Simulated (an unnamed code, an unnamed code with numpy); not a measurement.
# Strain and the band edges of Ta2O5, part 2 of 2

Wanted: volume and shear deformation potentials of Ta2O5, with elastic constants from the same runs. The cell was relaxed beforehand at this level; its volume lies 10.3 % under that of the starting entry.

unnamed code; DFT PBEsol, scalar-relativistic, plane waves, PAW; PAW set soft_1.

So far, gap on the ground-state mesh (eV): step 2 (tight relaxation) 2.22; step 3 (curvature at the band edges) 2.22.

**7. Strained cell: along x, -0.5 %**

The same strain reversed: the difference of the two runs gives the linear term.

The cell differs from the one that the last finished run ended in (a 3.858 → 3.819 Å; other edges change by under 0.2 %).

input.yaml

```yaml
crystal:
  lattice:
    - [3.8095562933, 0.0049886043, -0.2749094326]
    - [-0.0033985891, 3.8651541696, 0.0223580206]
    - [-1.4422610101, -0.0634506109, 6.6157202442]
  atoms:
    - { symbol: Ta, position: [0.8518923596, 0.0169165597, 1.0538249711] }
    - { symbol: Ta, position: [0.5595247726, 0.9831053275, 0.469042059] }
    - { symbol: O, position: [0.8552035849, 0.505075345, 1.0605228311] }
    - { symbol: O, position: [0.5562337301, 0.4949188831, 0.462332499] }
    - { symbol: O, position: [0.3908251666, 0.0008966322, 0.1316913852] }
    - { symbol: O, position: [1.0205986948, 0.9990939448, 0.3911580663] }
    - { symbol: O, position: [0.7057216915, -6.6923e-06, 0.7614281883] }
kpoints:
  mp_grid: { grid: [6, 6, 6] }
hamiltonian:
  xc: pbesol
  pseudopotentials: { kind: paw, paw: { folder: soft_1 }, xc_functional: pbe }
scf:
  occupations: { method: gaussian, width: 0.01 }
  n_extra_bands: 8
output:
  forces: true
  stress: true
  eigenvalues: true
  eigenstates:
    kpoints:
      - [0.0, 0.0, 0.5]
      - [-0.23609566, 2.4e-06, -0.381987456]
      - [0.5, 0.5, 0.0]
  write_potential: true
  volumetric_format: npy
basis:
  ecutwfc: 600.0
relax:
  adjacent_minimum: "off"
  f_tol: 0.002
  max_steps: 30
```

On the command line:

```console
$ dft run input.yaml --threads 4 --pin off --max-ram 16384MiB --backend cpu --events-out ev --progress --plain --runs-dir out
```

Numbers of over 12 decimals in the logs are rounded to 6 here.

The log of the run:

```text
[...]
Crystal: 7 atoms, lattice volume = 95.886 Å³
Basis set: ecut = 600 eV, 3207 PW (Γ), exchange–correlation on 64×64×120 points (8 copies of the dense FFT grid, shifted against one another)
Bands: 36, of which v1, the nominal top of the filled ones, is band 28 counted from 1 (27 counted from 0)
Symmetry: 1 space group operations
[...]
atoms:
    - { symbol: Ta, position: [0.851502, 0.018926, 1.053360] }
    - { symbol: Ta, position: [0.559926, 0.981079, 0.469499] }
    - { symbol: O, position: [0.854367, 0.505901, 1.059777] }
    - { symbol: O, position: [0.557065, 0.494098, 0.463079] }
    - { symbol: O, position: [0.390954, 0.000876157, 0.132274] }
    - { symbol: O, position: [1.020474, 0.999121, 0.390583] }
    - { symbol: O, position: [0.705711, -2.83615127737169e-7, 0.761429] }
[key lines of the parts left out:]
SCF converged after 5 iterations
Free energy (F): -22426.490300 eV
Fermi energy:    8.127719 eV
P = ⅓ Tr σ = 1.1197 GPa (11.197 kbar)
```

The job ended after 1.7 min (4 threads of Arm Neoverse V1, shared host; peak memory 0.79 GiB; 6.9 min of CPU time).

Relaxation path:

```
step  energy less that of the first step (eV)  largest force component (eV/Å)
   1                                   0.0000                          0.1496
   2                                  -0.0007                          0.0111
   3                                  -0.0007                          0.0109
   4                                  -0.0007                          0.0072
   5                                  -0.0007                          0.0040
   6                                  -0.0007                          0.0003
```

Final coordinates:

```
Ta O
1.0
     3.80956    0.00499   -0.27491
    -0.00340    3.86515    0.02236
    -1.44226   -0.06345    6.61572
Ta O
2 5
Direct
  0.85150 0.01893 0.05336
  0.55993 0.98108 0.46950
  0.85437 0.50590 0.05978
  0.55706 0.49410 0.46308
  0.39095 0.00088 0.13227
  0.02047 0.99912 0.39058
  0.70571 0.00000 0.76143
```

From the run's Fermi level; bands 1 to 28 are filled. Levels at the listed points:

```
     k1   k2      k3  band 26 (eV)  band 27 (eV)  band 28 (eV)  band 29 (eV)  band 30 (eV)  band 31 (eV)
      0    0     0.5        -2.027        -1.938        -1.884         1.127         1.667         1.716
-0.2361    0  -0.382        -2.088        -1.992        -1.919         1.273         2.283         2.366
    0.5  0.5       0        -1.745        -1.247        -1.127         2.145         3.967         4.525
```

From the first step to the last the energy fell by 0.001 eV, and the largest move was 0.008 Å (Ta2 and 1 other atom alike).

**8. Strained cell: along y, +0.5 %**

A stretch along y gives the potentials and stresses for that axis.

The cell differs from the one that the last finished run ended in (a 3.819 → 3.839 Å, b 3.865 → 3.885 Å; other edges change by under 0.2 %).

Edit input.yaml of step 7 so:

```diff
@@ -2,5 +2,5 @@
   lattice:
-    - [3.8095562933, 0.0049886043, -0.2749094326]
-    - [-0.0033985891, 3.8651541696, 0.0223580206]
-    - [-1.4422610101, -0.0634506109, 6.6157202442]
+    - [3.8286997923, 0.0050135474, -0.2749094326]
+    - [-0.0034156674, 3.8844799405, 0.0223580206]
+    - [-1.4495085529, -0.063767864, 6.6157202442]
   atoms:
```

The log of the run:

```text
[...]
Crystal: 7 atoms, lattice volume = 96.850 Å³
Basis set: ecut = 600 eV, 3221 PW (Γ), exchange–correlation on 64×64×120 points (8 copies of the dense FFT grid, shifted against one another)
Bands: 36, of which v1, the nominal top of the filled ones, is band 28 counted from 1 (27 counted from 0)
Symmetry: 1 space group operations
[...]
atoms:
    - { symbol: Ta, position: [0.851890, 0.026032, 1.053853] }
    - { symbol: Ta, position: [0.559538, 0.973970, 0.469004] }
    - { symbol: O, position: [0.854777, 0.507279, 1.059654] }
    - { symbol: O, position: [0.556656, 0.492721, 0.463203] }
    - { symbol: O, position: [0.390955, 0.00159961, 0.131986] }
    - { symbol: O, position: [1.020473, 0.998399, 0.390870] }
    - { symbol: O, position: [0.705711, -1.0010521838167696e-6, 0.761429] }
[key lines of the parts left out:]
SCF converged after 5 iterations
Free energy (F): -22426.490234 eV
Fermi energy:    7.994467 eV
P = ⅓ Tr σ = -0.9858 GPa (-9.858 kbar)
```

Run time: 2.1 min. Hardware: 4 threads; peak memory 0.8 GiB; 8.4 min of CPU time.

From the run's Fermi level; bands 1 to 28 are filled. Levels at the listed points:

```
     k1   k2      k3  band 26 (eV)  band 27 (eV)  band 28 (eV)  band 29 (eV)  band 30 (eV)  band 31 (eV)
      0    0     0.5        -2.063        -1.974        -1.922         1.142         1.715         1.726
-0.2361    0  -0.382        -2.132        -1.997        -1.932         1.315         2.241         2.356
    0.5  0.5       0         -1.73        -1.267        -1.142         2.126         3.906          4.46
```

The relaxation ends 0.4 meV an atom lower, with a largest force component of 0.0014 eV/Å.

**9. Strained cell: along y, -0.5 %**

The same strain reversed: the difference of the two runs gives the linear term.

The cell differs from the one that the last finished run ended in (b 3.885 → 3.846 Å).

Edit input.yaml of step 8 so:

```diff
@@ -2,5 +2,5 @@
   lattice:
-    - [3.8286997923, 0.0050135474, -0.2749094326]
-    - [-0.0034156674, 3.8844799405, 0.0223580206]
-    - [-1.4495085529, -0.063767864, 6.6157202442]
+    - [3.8286997923, 0.0049636613, -0.2749094326]
+    - [-0.0034156674, 3.8458283988, 0.0223580206]
+    - [-1.4495085529, -0.0631333579, 6.6157202442]
   atoms:
```

The log of the run:

```text
[...]
Crystal: 7 atoms, lattice volume = 95.886 Å³
Basis set: ecut = 600 eV, 3213 PW (Γ), exchange–correlation on 64×64×120 points (8 copies of the dense FFT grid, shifted against one another)
Bands: 36, of which v1, the nominal top of the filled ones, is band 28 counted from 1 (27 counted from 0)
Symmetry: 1 space group operations
[...]
atoms:
    - { symbol: Ta, position: [0.851887, 0.00344792, 1.053798] }
    - { symbol: Ta, position: [0.559531, 0.996547, 0.469059] }
    - { symbol: O, position: [0.855819, 0.501172, 1.061710] }
    - { symbol: O, position: [0.555635, 0.498829, 0.461147] }
    - { symbol: O, position: [0.390692, 4.157399923340635e-5, 0.131406] }
    - { symbol: O, position: [1.020739, 0.999961, 0.391455] }
    - { symbol: O, position: [0.705697, 9.093804041286624e-7, 0.761426] }
[key lines of the parts left out:]
SCF converged after 4 iterations
Free energy (F): -22426.489729 eV
Fermi energy:    8.108023 eV
P = ⅓ Tr σ = 1.1561 GPa (11.561 kbar)
```

It took 2 min on 4 threads; peak memory 0.8 GiB; 8.1 min of CPU time.

From the run's Fermi level; bands 1 to 28 are filled. Levels at the listed points:

```
     k1   k2      k3  band 26 (eV)  band 27 (eV)  band 28 (eV)  band 29 (eV)  band 30 (eV)  band 31 (eV)
      0    0     0.5        -2.003        -1.894        -1.822         1.093         1.607         1.686
-0.2361    0  -0.382        -2.028        -1.991        -1.898         1.247         2.292         2.322
    0.5  0.5       0        -1.753        -1.201        -1.093         2.188         3.993         4.589
```

The relaxation ends 0.3 meV an atom lower, with a largest force component of 9.2e-4 eV/Å.

**10. Strained cell: along z, +0.5 %**

A stretch along z gives the potentials and stresses for that axis.

The cell differs from the one that the last finished run ended in (b 3.846 → 3.865 Å, c 6.773 → 6.805 Å).

Edit input.yaml of step 9 so:

```diff
@@ -2,5 +2,5 @@
   lattice:
-    - [3.8286997923, 0.0049636613, -0.2749094326]
-    - [-0.0034156674, 3.8458283988, 0.0223580206]
-    - [-1.4495085529, -0.0631333579, 6.6157202442]
+    - [3.8286997923, 0.0049886043, -0.2762839798]
+    - [-0.0034156674, 3.8651541696, 0.0224698107]
+    - [-1.4495085529, -0.0634506109, 6.6487988454]
   atoms:
```

The log of the run:

```text
[...]
Crystal: 7 atoms, lattice volume = 96.850 Å³
Basis set: ecut = 600 eV, 3231 PW (Γ), exchange–correlation on 64×64×120 points (8 copies of the dense FFT grid, shifted against one another)
Bands: 36, of which v1, the nominal top of the filled ones, is band 28 counted from 1 (27 counted from 0)
Symmetry: 1 space group operations
[...]
atoms:
    - { symbol: Ta, position: [0.851465, 0.012744, 1.053212] }
    - { symbol: Ta, position: [0.559963, 0.987258, 0.469646] }
    - { symbol: O, position: [0.854353, 0.503558, 1.059825] }
    - { symbol: O, position: [0.557077, 0.496442, 0.463031] }
    - { symbol: O, position: [0.390959, 0.000486696, 0.132291] }
    - { symbol: O, position: [1.020470, 0.999512, 0.390567] }
    - { symbol: O, position: [0.705714, -9.061440733506426e-7, 0.761429] }
[key lines of the parts left out:]
SCF converged after 7 iterations
Free energy (F): -22426.490389 eV
Fermi energy:    7.982363 eV
P = ⅓ Tr σ = -1.1283 GPa (-11.283 kbar)
```

Elapsed: 2.1 min, on 4 threads; peak memory 0.8 GiB.

From the run's Fermi level; bands 1 to 28 are filled. Levels at the listed points:

```
     k1   k2      k3  band 26 (eV)  band 27 (eV)  band 28 (eV)  band 29 (eV)  band 30 (eV)  band 31 (eV)
      0    0     0.5        -2.006        -1.912        -1.875         1.104          1.61         1.686
-0.2361    0  -0.382        -2.076        -1.983        -1.899         1.238          2.25         2.316
    0.5  0.5       0        -1.737        -1.219        -1.104         2.114         3.907         4.505
```

**11. Strained cell: along z, -0.5 %**

The same strain reversed: the difference of the two runs gives the linear term.

The cell differs from the one that the last finished run ended in (c 6.805 → 6.741 Å).

Edit input.yaml of step 10 so:

```diff
@@ -2,5 +2,5 @@
   lattice:
-    - [3.8286997923, 0.0049886043, -0.2762839798]
-    - [-0.0034156674, 3.8651541696, 0.0224698107]
-    - [-1.4495085529, -0.0634506109, 6.6487988454]
+    - [3.8286997923, 0.0049886043, -0.2735348855]
+    - [-0.0034156674, 3.8651541696, 0.0222462305]
+    - [-1.4495085529, -0.0634506109, 6.582641643]
   atoms:
```

The log of the run:

```text
[...]
Crystal: 7 atoms, lattice volume = 95.886 Å³
Basis set: ecut = 600 eV, 3209 PW (Γ), exchange–correlation on 64×64×108 points (8 copies of the dense FFT grid, shifted against one another)
Bands: 36, of which v1, the nominal top of the filled ones, is band 28 counted from 1 (27 counted from 0)
Symmetry: 1 space group operations
[...]
atoms:
    - { symbol: Ta, position: [0.852367, 0.020685, 1.054429] }
    - { symbol: Ta, position: [0.559060, 0.979317, 0.468430] }
    - { symbol: O, position: [0.856013, 0.506648, 1.061196] }
    - { symbol: O, position: [0.555422, 0.493351, 0.461661] }
    - { symbol: O, position: [0.390676, 0.00138646, 0.131050] }
    - { symbol: O, position: [1.020752, 0.998612, 0.391805] }
    - { symbol: O, position: [0.705710, -1.7373578962628922e-7, 0.761429] }
[key lines of the parts left out:]
SCF converged after 5 iterations
Free energy (F): -22426.490372 eV
Fermi energy:    8.113495 eV
P = ⅓ Tr σ = 1.1534 GPa (11.534 kbar)
```

Wall time 1.7 min (4 threads); peak memory 0.79 GiB; 6.7 min of CPU time.

From the run's Fermi level; bands 1 to 28 are filled. Levels at the listed points:

```
     k1   k2      k3  band 26 (eV)  band 27 (eV)  band 28 (eV)  band 29 (eV)  band 30 (eV)  band 31 (eV)
      0    0     0.5        -2.037        -1.929        -1.868          1.12         1.692         1.714
-0.2361    0  -0.382        -2.078        -1.981        -1.908         1.302         2.282         2.354
    0.5  0.5       0        -1.732        -1.238        -1.121         2.204         3.998         4.542
```

**12. Deformation potentials**

Levels of different cells share no zero. Differences between bands need none; single edges are taken against the potential at the nuclei and a deep semicore band.

This step: DFT PBEsol, scalar-relativistic, plane waves, PAW; PAW set soft_1 (unnamed code with numpy post-processing).

This step gave:

```
modulus for uniform scaling (Voigt)     : 218.5 GPa
conduction volume potential             : 4.679 eV, from the deepest semicore band
valence volume potential                : 3.838 eV, from the deepest semicore band
longitudinal constants                  : 365.6, 438.3, 358.8 GPa, along x, y and z of the run's Cartesian frame, ions relaxed
effective acoustic potentials           : 5.71, 5.43 eV, electrons and holes, as the scattering model takes them: the volume part, with a shear part where a uniaxial potential or b and d were obtained; below cubic symmetry the r.m.s. over the strain directions that were run, each counted once
volume deformation potential of the gap : 0.841 eV, dE_gap/dlnV
```

Central differences at +-0.005; hydro per unit volume strain; mean over a degenerate set; potential at the nuclei: smooth potential under a Gaussian of 0.2 Å, mean over atoms; neither reference gives absolute potentials. Deformation, by row:

```
strain        band           point  kx (Å⁻¹)  ky (Å⁻¹)  kz (Å⁻¹)  dE/d(strain), from the electrostatic potential at the nuclei (eV)  the same from the deepest semicore band (eV)  lowest branch less the mean (eV)  highest branch less the mean (eV)
 hydro  conduction             Y_2    -0.035     0.003    -0.482                                                              2.147                                         4.679                                 -                                  -
 hydro  conduction  (0.24,0,-0.62)    -0.351    -0.003      0.51                                                              2.098                                          4.63                                 -                                  -
 hydro     valence             L_2    -0.834     0.813    -0.175                                                              1.307                                         3.838                                 -                                  -
    xx  conduction             Y_2    -0.035     0.003    -0.482                                                             -3.676                                         0.268                                 -                                  -
    xx  conduction  (0.24,0,-0.62)    -0.351    -0.003      0.51                                                             -1.282                                         2.662                                 -                                  -
    xx     valence             L_2    -0.834     0.813    -0.175                                                              2.329                                         6.273                                 -                                  -
    yy  conduction             Y_2    -0.035     0.003    -0.482                                                              9.046                                         9.219                                 -                                  -
    yy  conduction  (0.24,0,-0.62)    -0.351    -0.003      0.51                                                               10.9                                         11.07                                 -                                  -
    yy     valence             L_2    -0.834     0.813    -0.175                                                             -0.712                                        -0.539                                 -                                  -
    zz  conduction             Y_2    -0.035     0.003    -0.482                                                             -0.452                                         3.569                                 -                                  -
    zz  conduction  (0.24,0,-0.62)    -0.351    -0.003      0.51                                                             -5.238                                        -1.218                                 -                                  -
    zz     valence             L_2    -0.834     0.813    -0.175                                                              2.963                                         6.983                                 -                                  -
```

One per cent more volume, by uniform scaling, moves the gap of 2.22 eV by +8 meV.

**13. Summary of results**

| Item | Value |
| --- | --- |
| modulus for uniform scaling (Voigt) | 218.5 GPa |
| conduction volume potential | 4.679 eV, from the deepest semicore band |
| valence volume potential | 3.838 eV, from the deepest semicore band |
| longitudinal constants | 365.6, 438.3, 358.8 GPa, along x, y and z of the run's Cartesian frame, ions relaxed |
| effective acoustic potentials | 5.71, 5.43 eV, electrons and holes, as the scattering model takes them: the volume part, with a shear part where a uniaxial potential or b and d were obtained; below cubic symmetry the r.m.s. over the strain directions that were run, each counted once |
| volume deformation potential of the gap | 0.841 eV, dE_gap/dlnV |

**Reading.** The gap changes by 0.84 eV per unit of uniform volume strain; no pressure coefficient is given, since the simple scheme used here fails for monoclinic and triclinic cells, for very soft cells and where levels near the edge can cross. Uniform shrinking of the cell narrows the gap. Differences between bands need no reference. Shifts of a single edge depend on the reference, and neither one used here is absolute. Spin–orbit coupling is left out, which can shift and split bands of the heavier elements. The PAW files were made for PBE, whichever functional acts on the valence electrons.

[Launcher and loader lines and one remark on files are left out of these logs.]

[Logs are printed without paths, hosts, clocks, repeated set-up lines and the standing remarks that a program may print on its own settings, such as how far it seeks lower states.]

[Hosts, paths, dates, database ids (printed as entryN), source tags and the programs' standing remarks are cut or masked in the printed files.]
